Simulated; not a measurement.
# Dielectric function and optical constants of CdS (Hawleyite)

Wanted: where CdS (Hawleyite) starts to absorb, how strongly, and its refractive index.

Calculated with an electronic-structure code; DFT, PBE, plane-wave PAW, default files, scalar-relativistic, independent-particle optical response without local fields.

**1. The structure**

The structure is cubic, space group F-43m (No. 216). Conventional cell: a = 5.833 Å, b = 5.833 Å, c = 5.833 Å, α = 90.00°, β = 90.00°, γ = 90.00°. Nearest to Cd lie 4 S at 2.53 Å. Nearest to S lie 4 Cd at 2.53 Å. Farther neighbours and most contacts between anions are not listed.

**2. Ground state and bands**

First the ground state: is it a metal or has it a gap?

This step: DFT, PBE, plane-wave PAW, default files, scalar-relativistic, ground state.

input.yaml reads:

```yaml
crystal:
  lattice:
    - [0.0, 2.9165, 2.9165]
    - [2.9165, 0.0, 2.9165]
    - [2.9165, 2.9165, 0.0]
  atoms:
    - { symbol: Cd, position: [0.0, 0.0, 0.0] }
    - { symbol: S, position: [0.75, 0.75, 0.75] }
kpoints:
  mp_grid: { grid: [7, 7, 7] }
  band_path:
    path:
      - [[0.0, 0.0, 0.0], [0.5, 0.0, 0.5], [0.5, 0.25, 0.75], [0.375, 0.375, 0.75], [0.0, 0.0, 0.0], [0.5, 0.5, 0.5], [0.625, 0.25, 0.625], [0.5, 0.25, 0.75], [0.5, 0.5, 0.5], [0.375, 0.375, 0.75]]
      - [[0.625, 0.25, 0.625], [0.5, 0.0, 0.5]]
    npoints: 5
scf:
  occupations: { method: fermi_dirac, width: 0.05 }
  n_extra_bands: 6
hamiltonian:
  xc: pbe
  pseudopotentials: { kind: paw }
output:
  forces: true
  stress: true
  populations: true
  write_bands: true
```

Launch:

```
$ dft run input.yaml --threads 4 --pin off --max-ram 8192MiB --backend cpu --events-out ev --progress --plain --runs-dir out
```

Numbers of over 12 decimals in the logs are rounded to 6 here.

What it wrote:

```text
scf.n_extra_bands = 6 over 13 filled bands (N_el = 26.0): the run solves 19 bands
Engine: dft, x86_64-unknown-linux-gnu
Pseudopotentials: kind: paw
Pseudopotential: Cd, paw, valence charge 20, recommended cutoff 420 eV (normal), Cd.paw
Pseudopotential: S, paw, valence charge 6, recommended cutoff 420 eV (normal), S.paw
Functional definition: PBE
  parameter kappa = 0.804
  parameter beta = 0.066725
  exchange = pbe_x(kappa = kappa, mu = beta*pi^2/3)
  correlation = pbe_c(beta = beta)
Crystal: 2 atoms, lattice volume = 49.615 Å³
Basis set: ecut = 420 eV, 941 PW (Γ), exchange–correlation on 60×60×60 points (8 copies of the dense FFT grid, shifted against one another)
Bands: 19, of which v1, the nominal top of the filled ones, is band 13 counted from 1 (12 counted from 0)
Symmetry: 24 space group operations
Space group: F-43m (ITA 216), of the structure as read, at distance tolerance 3.7e-5 Å
k-points: 20 of 343 (time reversal used)
Non-local potential: Cd, projectors of the file, l = 0: 3, l = 1: 2, l = 2: 2, l = 3: 1
Non-local potential: S, projectors of the file, l = 0: 2, l = 1: 2, l = 2: 2
PAW form: soft (Blöchl's): semilocal exchange-correlation on the pseudo side does not see the compensation charge
PAW one-centre angular grid: Cd, 590 points (default); XC on 64 Gauss nodes
PAW one-centre angular grid: S, 110 points (default); XC on 64 Gauss nodes
Initial density: superposition of atomic densities (neutral atoms: chi_scale 0, normalization atom), corrected by the library's trained network
Initial wavefunctions: pseudopotential atomic-orbital guess
Functional: x = pbe(κ = 0.804, μ = 0.219515), c = pbe(β = 0.066725)
SCF iter   1: F=—  HF=-9157.806533 eV  |F-HF|=—  |Δ(HF+E_count)|=         —  Δρ=5.94e-4  dr2=2.08e-4  ethr=1.77e-3  ⟨swp⟩=5.3  Hψ=1830  notcnv=0
preconditioner: auto → none  [insulator: Δε(μ)=1.140 eV  Ē_g=13.978 eV  σ=0.050 eV  W_gap=1.00  n_scr=14 (ndim 8)  ℏωp=22.4 eV  f_vac=0.128  D(μ)=0.00/eV (n_scr^D=0)  ε∞_Penn≈3.6]
SCF iter   2: F=—  HF=-9157.807264 eV  |F-HF|=—  |Δ(HF+E_count)|=   7.31e-4  Δρ=3.42e-4  dr2=3.46e-5  ethr=8.01e-7  ⟨swp⟩=2.5  Hψ=818  notcnv=0  defer=8
SCF iter   3: F=—  HF=-9157.807276 eV  |F-HF|=—  |Δ(HF+E_count)|=   1.17e-5  Δρ=1.18e-4  dr2=3.06e-6  ethr=1.33e-7  ⟨swp⟩=2.0  Hψ=519  notcnv=0  defer=8
SCF iter   4: F=—  HF=-9157.807297 eV  |F-HF|=—  |Δ(HF+E_count)|=   2.09e-5  Δρ=3.10e-5  dr2=2.37e-7  ethr=1.18e-8  ⟨swp⟩=2.0  Hψ=530  notcnv=0  defer=8
iter 5 did not close the SCF: its close was put off for the readings that it lacked (scf_convergence_deferred on its scf_iter line)
SCF iter   5: F=-9157.807298 eV  HF=-9157.807298 eV  |F-HF|=5.34e-8  |Δ(HF+E_count)|=   1.58e-6  Δρ=8.14e-6  dr2=4.72e-8  ethr=9.11e-10  ⟨swp⟩=2.0  Hψ=530  notcnv=0  defer=8
SCF iter   6: F=-9157.807298 eV  HF=-9157.807298 eV  |F-HF|=2.96e-9  |Δ(HF+E_count)|=   7.38e-8  Δρ=3.26e-6  dr2=3.57e-9  ethr=1.81e-10  ⟨swp⟩=5.5  Hψ=1595  notcnv=0
SCF 1 converged in 6 iterations: F = -9157.807298 eV  dr2 = 3.57e-9
  greatest PAW one-centre occupation: 1.000 electrons in one spin orbital (limit 2), on the Cd atom at site 0 (counted from 0), in its partial waves of l = 0
NSCF: frozen V_eff on 52 k-points
SCF converged after 6 iterations
Free energy (F): -9157.807298 eV
Harris-Foulkes:  -9157.807298 eV  (|F-HF|=2.96e-9)
Internal energy: -9157.807298 eV  (E = F + TS)
E sigma→0 (E₀):  -9157.807298 eV
Entropy (-TS):   -0.000000 eV (-0.000 meV/atom)
Fermi energy:    7.516722 eV
--- Per-component energies (eV) ---
  E_band       = -506.644151
  E_kinetic    = 612.025554
  E_local      = -4012.154109  (includes V_loc(G=0)·N_el)
  E_nonlocal   = 62.143645
  E_hartree    = 1842.907990
  E_xc         = -273.990325
  E_vxc        = -309.243683  (∫ρ·V_xc dr)
  E_paw        = -4683.758770  (= ΣΔE_a)
  E_vpaw       = -545.230023  (= ΣTr[D̂ρ^β])
  E_aug_tail   = 0.000016  (compensation charges beyond the density's cutoff)
  E_ewald      = -2704.981299
  E_smearing   = -0.000000  (= −TS)
  E_closure    = 0.000000  (closes the sum)
  Σ components = -9157.807298   (vs F -9157.807298, Δ=0.00e0)
--- Forces (eV/Å), atoms counted from 1 ---
  atom   1  Cd    -0.00000000     0.00000000     0.00000000
  atom   2  S      0.00000000    -0.00000000    -0.00000000
  max |Σ_I F_I| component: 1.30e-16 eV/Å
--- Stress (GPa, compression-positive) ---
        2.849617       0.000000      -0.000000
       -0.000000       2.849617       0.000000
       -0.000000       0.000000       2.849617
  P = ⅓ Tr σ = 2.8496 GPa (28.496 kbar)
--- Band table (eV; the first three rows and the last of 20) ---
  k-point 0: bands = [... 9 lower, -0.3308, 6.9106, 6.9106, 6.9106, 8.0558, 13.4361, 13.4361, 13.4361, ... 2 higher]
  k-point 1: bands = [... 9 lower, -0.3318, 5.6837, 6.7552, 6.7552, 9.0364, 13.1356, 13.6836, 13.6836, ... 2 higher]
  k-point 2: bands = [... 9 lower, -0.3220, 4.0162, 6.4328, 6.4328, 9.8045, 13.3372, 13.9740, 13.9740, ... 2 higher]
  k-point 19: bands = [... 9 lower, 0.2726, 3.0051, 4.4386, 5.1369, 11.8553, 12.4914, 14.2905, 15.3722, ... 2 higher]
--- Löwdin populations: 2 sites ---
  site symbol       q [e]
     0     Cd     18.7272
     1      S      7.0785
  spilling = 0.007470 (of n_electrons = 26.000000)
```

Wall time 2.8 s (4 threads of AMD EPYC (Zen 3), shared host); peak memory 0.36 GiB.

Reading the cycles: dr2 is the Hartree energy of the density residual (eV), the measure of convergence; HF is the Harris–Foulkes estimate of the energy, which meets the free energy F at convergence.

Read-outs, printed or worked out from the files:

```
free energy                  : -9157.8073 eV
Fermi energy                 : 7.517 eV
gap by band count            : 1.145 eV
electrons                    : 26
symmetry operations          : 24
pressure                     : 2.850 GPa
volume                       : 49.62 Å³
gap on the path              : 1.145 eV
least direct gap on the path : 1.145 eV
```

There is a gap, 1.15 eV on the path, so no carriers' term is needed. The cell is left with a pressure of 2.8 GPa, as it stands unrelaxed at this level.

Electronic bands along the path, in eV, zero at the Fermi level; v1 is the highest filled band, c1 the lowest empty one:

| point | v4 | v3 | v2 | v1 | c1 | c2 | c3 | c4 |
| --- | --- | --- | --- | --- | --- | --- | --- | --- |
| Γ | -7.85 | -0.61 | -0.61 | -0.61 | 0.54 | 5.92 | 5.92 | 5.92 |
| 0.60 of the way | -7.79 | -3.40 | -1.90 | -1.90 | 3.23 | 3.94 | 7.68 | 8.08 |
| X | -7.40 | -4.55 | -2.48 | -2.48 | 2.95 | 3.75 | 8.59 | 10.16 |
| 0.40 of the way | -7.33 | -4.54 | -2.62 | -2.59 | 3.42 | 4.07 | 8.22 | 8.80 |
| W | -7.22 | -4.50 | -2.87 | -2.79 | 4.82 | 4.82 | 6.62 | 7.42 |
| 0.40 of the way | -7.24 | -4.51 | -3.02 | -2.50 | 4.31 | 4.85 | 7.00 | 7.73 |
| K | -7.27 | -4.54 | -3.13 | -2.13 | 3.63 | 4.84 | 7.87 | 8.40 |
| 0.60 of the way | -7.82 | -2.80 | -1.54 | -0.87 | 2.49 | 5.39 | 6.37 | 6.44 |
| Γ | -7.85 | -0.61 | -0.61 | -0.61 | 0.54 | 5.92 | 5.92 | 5.92 |
| 0.40 of the way | -7.85 | -2.51 | -0.89 | -0.89 | 1.92 | 5.57 | 6.32 | 6.32 |
| L | -7.47 | -5.00 | -1.36 | -1.36 | 2.41 | 6.39 | 6.39 | 6.85 |
| 0.60 of the way | -7.35 | -4.70 | -2.65 | -1.76 | 3.65 | 5.21 | 7.12 | 7.37 |
| U | -7.27 | -4.54 | -3.13 | -2.13 | 3.63 | 4.84 | 7.87 | 8.40 |
| 0.60 of the way | -7.24 | -4.51 | -3.02 | -2.50 | 4.31 | 4.85 | 7.00 | 7.73 |
| W | -7.22 | -4.50 | -2.87 | -2.79 | 4.82 | 4.82 | 6.62 | 7.42 |
| 0.40 of the way | -7.32 | -4.62 | -2.78 | -2.01 | 4.11 | 5.06 | 6.50 | 8.09 |
| L | -7.47 | -5.00 | -1.36 | -1.36 | 2.41 | 6.39 | 6.39 | 6.85 |
| 0.60 of the way | -7.35 | -4.70 | -2.65 | -1.76 | 3.65 | 5.21 | 7.12 | 7.37 |
| K | -7.27 | -4.54 | -3.13 | -2.13 | 3.63 | 4.84 | 7.87 | 8.40 |
| jump to U | -7.27 | -4.54 | -3.13 | -2.13 | 3.63 | 4.84 | 7.87 | 8.40 |
| 0.40 of the way | -7.33 | -4.54 | -2.84 | -2.35 | 3.33 | 4.19 | 8.23 | 9.19 |
| X | -7.40 | -4.55 | -2.48 | -2.48 | 2.95 | 3.75 | 8.59 | 10.16 |

**3. Spectrum**

With the density converged, the vertical transitions are summed over the zone.

This step: DFT, PBE, plane-wave PAW, default files, scalar-relativistic, independent-particle optical response without local fields.

input.yaml, the sections that differ from step 2:

```yaml
kpoints:
  mp_grid: { grid: [7, 7, 7] }
scf:
  occupations: { method: fixed }
output:
  optics:
    e_range: [0, 14]
    de: 0.05
    sigma: 0.1
    nscf_kmesh: { grid: [8, 8, 8] }
    bands: { spectra_wanted_up_to: 14 }
# crystal, hamiltonian: as in step 2
```

What it wrote:

```text
[...]
Crystal: 2 atoms, lattice volume = 49.615 Å³
Basis set: ecut = 420 eV, 941 PW (Γ)
Bands: 17, of which v1, the nominal top of the filled ones, is band 13 counted from 1 (12 counted from 0)
[... 1 set-up line as in the run before ...]
[...]
k-points: 20 of 343 (time reversal used)
[...]
SCF iter   1: F=—  HF=-9157.806597 eV  |F-HF|=—  |Δ(HF+E_count)|=         —  Δρ=5.83e-4  dr2=2.03e-4  ethr=1.77e-3  ⟨swp⟩=4.8  Hψ=1460  notcnv=0  defer=37
[...]
SCF iter   8: F=-9157.807305 eV  HF=-9157.807305 eV  |F-HF|=1.82e-12  |Δ(HF+E_count)|=  1.42e-10  Δρ=3.00e-8  dr2=3.29e-13  ethr=1.00e-12  ⟨swp⟩=5.2  Hψ=1154  notcnv=0
SCF 1 converged in 8 iterations: F = -9157.807305 eV  dr2 = 3.29e-13
[...]
NSCF: frozen V_eff on 29 k-points
output.optics: what the bands over the 29 summed would add to eps1, eps2 and the energy-loss function is held between a lower and an upper bound (8 Lanczos steps). eps1, eps2 and their loss function (loss_summed_bands) are given on every row as the summed bands alone make them. Along an axis, on a row where the two bounds hold the loss function to about 1 % of the greater of itself and 0.5 % of |1/eps|, its cell (loss_completed) is given, with the completed eps1 and eps2 that it is formed of (a cell that is left empty reads nan in the table and null in the record). The two bounds hold it so along every axis on all 281 rows up to 14.000 eV. [rest of the remark cut]
SCF converged after 8 iterations
Free energy (F): -9157.807305 eV
[...]
Internal energy: -9157.807305 eV  (E = F + TS)
E sigma→0 (E₀):  -9157.807305 eV
Fermi energy:    6.910637 eV
[...]
--- Band table (eV; the first three rows and the last of 20) ---
  k-point 0: bands = [... 9 lower, -0.3308, 6.9106, 6.9106, 6.9106, 8.0558, 13.4361, 13.4361, 13.4361]
  k-point 1: bands = [... 9 lower, -0.3318, 5.6837, 6.7552, 6.7552, 9.0364, 13.1356, 13.6836, 13.6836]
  k-point 2: bands = [... 9 lower, -0.3220, 4.0162, 6.4328, 6.4328, 9.8045, 13.3372, 13.9740, 13.9740]
  k-point 19: bands = [... 9 lower, 0.2726, 3.0051, 4.4386, 5.1369, 11.8553, 12.4914, 14.2904, 15.3722]
```

Run time: 18 s. Hardware: 4 threads; peak memory 0.64 GiB.

Read-outs, printed or worked out from the files:

* electronic dielectric constant ε∞, mean over x, y and z (by symmetry where fewer were run): 6.509
* absorption onset, first axis (α over 10⁴ cm⁻¹, or the direct gap if that lies higher): 1.187 eV
* main peak of Im epsilon, first axis: 5.722 eV
* photocurrent from vertical transitions in a film 500 nm thick on a perfect mirror (two passes), AM1.5G, no front reflection, all carriers collected: 40.06 mA/cm²
* least direct gap on the mesh: 1.145 eV
* bands summed: 29
* spectra valid up to: 22.95 eV
* program's estimate of the k-sum error in Im epsilon: 0.15 %
* electrons in the f-sum: 10.67

The Im ε, any direction has structure finer than the step of the table below, so its rows give means over 0.25 eV, whole bins alone (the curve runs from 0 to 14 eV). Peaks (eV: height): 3.850: 5.76, 5.700: 10.3, 7.000: 9.06, 7.650: 8.52.

The Im ε, any direction by photon energy; means over each step:

| photon energy (eV) | Im ε, any direction |
| --- | --- |
| 0.75 | 0 |
| 1.00 | 0.0426 |
| 1.25 | 0.687 |
| 1.50 | 1.22 |
| 1.75 | 1.43 |
| 2.00 | 1.57 |
| 2.25 | 1.69 |
| 2.50 | 1.83 |
| 2.75 | 2.00 |
| 3.00 | 2.23 |
| 3.25 | 2.60 |
| 3.50 | 3.31 |
| 3.75 | 5.06 |
| 4.00 | 5.46 |
| 4.25 | 4.91 |
| 4.50 | 4.52 |
| 4.75 | 4.30 |
| 5.00 | 4.29 |
| 5.25 | 4.86 |
| 5.50 | 7.72 |
| 5.75 | 9.78 |
| 6.00 | 8.61 |
| 6.25 | 8.15 |
| 6.50 | 6.73 |
| 6.75 | 6.14 |
| 7.00 | 8.34 |
| 7.25 | 7.21 |
| 7.50 | 7.65 |
| 7.75 | 8.00 |
| 8.00 | 6.41 |
| 8.25 | 4.86 |
| 8.50 | 3.60 |
| 8.75 | 2.90 |
| 9.00 | 2.50 |
| 9.25 | 2.26 |
| 9.50 | 2.01 |
| 9.75 | 1.64 |
| 10.00 | 1.56 |
| 10.25 | 1.74 |
| 10.50 | 1.65 |
| 10.75 | 1.61 |
| 11.00 | 1.64 |
| 11.25 | 1.79 |
| 11.50 | 1.82 |
| 11.75 | 1.47 |
| 12.00 | 1.18 |
| 12.25 | 1.20 |
| 12.50 | 1.20 |
| 12.75 | 1.02 |
| 13.00 | 0.888 |
| 13.25 | 0.878 |
| 13.50 | 0.784 |
| 13.75 | 0.774 |

Table of Re ε, any direction by photon energy:

| photon energy (eV) | Re ε, any direction |
| --- | --- |
| 0.0 | 6.51 |
| 0.5 | 6.62 |
| 1.0 | 7.14 |
| 1.5 | 7.34 |
| 2.0 | 7.07 |
| 2.5 | 7.11 |
| 3.0 | 7.44 |
| 3.5 | 8.21 |
| 4.0 | 6.18 |
| 4.5 | 5.49 |
| 5.0 | 6.23 |
| 5.5 | 8.13 |
| 6.0 | 2.94 |
| 6.5 | 0.913 |
| 7.0 | 1.64 |
| 7.5 | 0.732 |
| 8.0 | -2.94 |
| 8.5 | -2.87 |
| 9.0 | -1.92 |
| 9.5 | -1.47 |
| 10.0 | -0.670 |
| 10.5 | -0.525 |
| 11.0 | -0.230 |
| 11.5 | -0.524 |
| 12.0 | -0.480 |
| 12.5 | -0.381 |
| 13.0 | -0.169 |
| 13.5 | 0.00176 |
| 14.0 | 0.392 |

The reflectivity at normal incidence, any direction has structure finer than the step of the table below, so its rows give means over 0.5 eV, whole bins alone (the curve runs from 0 to 14 eV). Peaks (eV: height): 3.80: 28.5, 5.75: 37.0, 8.35: 50.8, 11.80: 31.6.

The reflectivity at normal incidence, any direction by photon energy; means over each step:

| photon energy (eV) | reflectivity at normal incidence, any direction (%) |
| --- | --- |
| 0.5 | 19.4 |
| 1.0 | 20.9 |
| 1.5 | 21.7 |
| 2.0 | 21.3 |
| 2.5 | 21.6 |
| 3.0 | 22.8 |
| 3.5 | 25.7 |
| 4.0 | 26.6 |
| 4.5 | 23.7 |
| 5.0 | 24.2 |
| 5.5 | 32.3 |
| 6.0 | 35.0 |
| 6.5 | 31.9 |
| 7.0 | 34.0 |
| 7.5 | 37.4 |
| 8.0 | 47.3 |
| 8.5 | 49.9 |
| 9.0 | 45.1 |
| 9.5 | 41.5 |
| 10.0 | 31.7 |
| 10.5 | 26.9 |
| 11.0 | 22.8 |
| 11.5 | 27.1 |
| 12.0 | 28.0 |
| 12.5 | 24.6 |
| 13.0 | 22.4 |
| 13.5 | 16.4 |

The refractive index n and extinction k by photon energy:

| photon energy (eV) | n | k |
| --- | --- | --- |
| 0.0 | 2.55 | 0 |
| 0.5 | 2.57 | 0 |
| 1.0 | 2.67 | 0.00134 |
| 1.5 | 2.72 | 0.226 |
| 2.0 | 2.67 | 0.293 |
| 2.5 | 2.69 | 0.340 |
| 3.0 | 2.76 | 0.403 |
| 3.5 | 2.92 | 0.557 |
| 4.0 | 2.69 | 1.02 |
| 4.5 | 2.51 | 0.899 |
| 5.0 | 2.63 | 0.814 |
| 5.5 | 3.11 | 1.25 |
| 6.0 | 2.45 | 1.75 |
| 6.5 | 1.96 | 1.71 |
| 7.0 | 2.33 | 1.95 |
| 7.5 | 2.04 | 1.85 |
| 8.0 | 1.43 | 2.23 |
| 8.5 | 0.926 | 1.93 |
| 9.0 | 0.783 | 1.59 |
| 9.5 | 0.721 | 1.41 |
| 10.0 | 0.711 | 1.08 |
| 10.5 | 0.770 | 1.06 |
| 11.0 | 0.845 | 0.972 |
| 11.5 | 0.835 | 1.11 |
| 12.0 | 0.626 | 0.934 |
| 12.5 | 0.661 | 0.904 |
| 13.0 | 0.604 | 0.730 |
| 13.5 | 0.624 | 0.623 |
| 14.0 | 0.854 | 0.581 |

Values under 1 per cm are given as 1. Table of absorption coefficient, any direction by photon energy:

| photon energy (eV) | absorption coefficient, any direction (1/cm) |
| --- | --- |
| 0.0 | 1 |
| 0.5 | 1 |
| 1.0 | 136 |
| 1.5 | 34347 |
| 2.0 | 59461 |
| 2.5 | 86036 |
| 3.0 | 1.2e5 |
| 3.5 | 2.0e5 |
| 4.0 | 4.1e5 |
| 4.5 | 4.1e5 |
| 5.0 | 4.1e5 |
| 5.5 | 7.0e5 |
| 6.0 | 1.1e6 |
| 6.5 | 1.1e6 |
| 7.0 | 1.4e6 |
| 7.5 | 1.4e6 |
| 8.0 | 1.8e6 |
| 8.5 | 1.7e6 |
| 9.0 | 1.5e6 |
| 9.5 | 1.4e6 |
| 10.0 | 1.1e6 |
| 10.5 | 1.1e6 |
| 11.0 | 1.1e6 |
| 11.5 | 1.3e6 |
| 12.0 | 1.1e6 |
| 12.5 | 1.1e6 |
| 13.0 | 9.6e5 |
| 13.5 | 8.5e5 |
| 14.0 | 8.2e5 |

At chosen wavelengths:

| wavelength (nm) | n | k | R (%) | 1/α |
| --- | --- | --- | --- | --- |
| 633 | 2.67 | 0.289 | 21.3 | 174 nm |
| 532 | 2.68 | 0.324 | 21.4 | 130 nm |
| 450 | 2.72 | 0.368 | 22.1 | 97 nm |
| 405 | 2.77 | 0.415 | 23.0 | 78 nm |
| 365 | 2.87 | 0.507 | 24.7 | 57 nm |
| 308 | 2.67 | 1.013 | 26.3 | 24 nm |
| 248 | 2.62 | 0.814 | 23.9 | 24 nm |

Rows near the edge hang on the gap, which this functional as a rule makes too small, and phonon-assisted absorption is left out.

In reflection the computed colour is grey: x = 0.310, y = 0.325, luminous reflectivity 21 %.

The f-sum over the summed bands holds 10.7 of the cell's 26 electrons outside the frozen cores, 10 of which lie in bands more than 12 eV below the Fermi level, whose transitions come at higher energies. Up to 14 eV the strength has a mean oscillator energy of 6.1 eV, close to the main peak.

**4. Results**

- gap on the path: 1.15 eV
- least direct gap on the path: 1.15 eV
- electronic dielectric constant ε∞, mean over x, y and z (by symmetry where fewer were run) (independent particles): 6.51
- absorption onset, first axis (α over 10⁴ cm⁻¹, or the direct gap if that lies higher): 1.19 eV
- main peak of Im epsilon, first axis: 5.72 eV
- photocurrent from vertical transitions in a film 500 nm thick on a perfect mirror (two passes), AM1.5G, no front reflection, all carriers collected: 40.1 mA/cm²

What this shows: At this level (PBE, independent particles) CdS has ε∞ = 6.51 and n = 2.61 at 1550 nm; absorption sets in near 1.2 eV, and Im ε peaks at 5.7 eV. The gap on the path is direct, 1.15 eV. The absorption coefficient passes 10⁴ cm⁻¹ at 1.19 eV, in the infrared, so it absorbs across the visible. Distinct maxima of Im ε, read by a parabola through the highest points, lie at 3.86 eV (5.8), 5.72 eV (10), 7.00 eV (9.1) and 7.65 eV (8.5). The f-sum over the summed bands holds 10.7 of the cell's 26 electrons outside the frozen cores, 10 of which lie in bands more than 12 eV below the Fermi level, whose transitions come at higher energies. Up to 14 eV the strength has a mean oscillator energy of 6.1 eV, close to the main peak. In reflection the computed colour is grey: x = 0.310, y = 0.325, luminous reflectivity 21 %. Excitons and phonon-assisted transitions are missing, and so are local fields; PBE gaps are as a rule too small, which pulls the onset down and ε∞ up. In the base run ε includes the program's bounded estimate of what the bands above those summed add.

[Logs are printed without paths, hosts, clocks, repeated set-up lines and the standing remarks that a program may print on its own settings, such as how far it seeks lower states.]

[Hosts, paths, dates, database ids (printed as entryN), source tags and the programs' standing remarks are cut or masked in the printed files.]
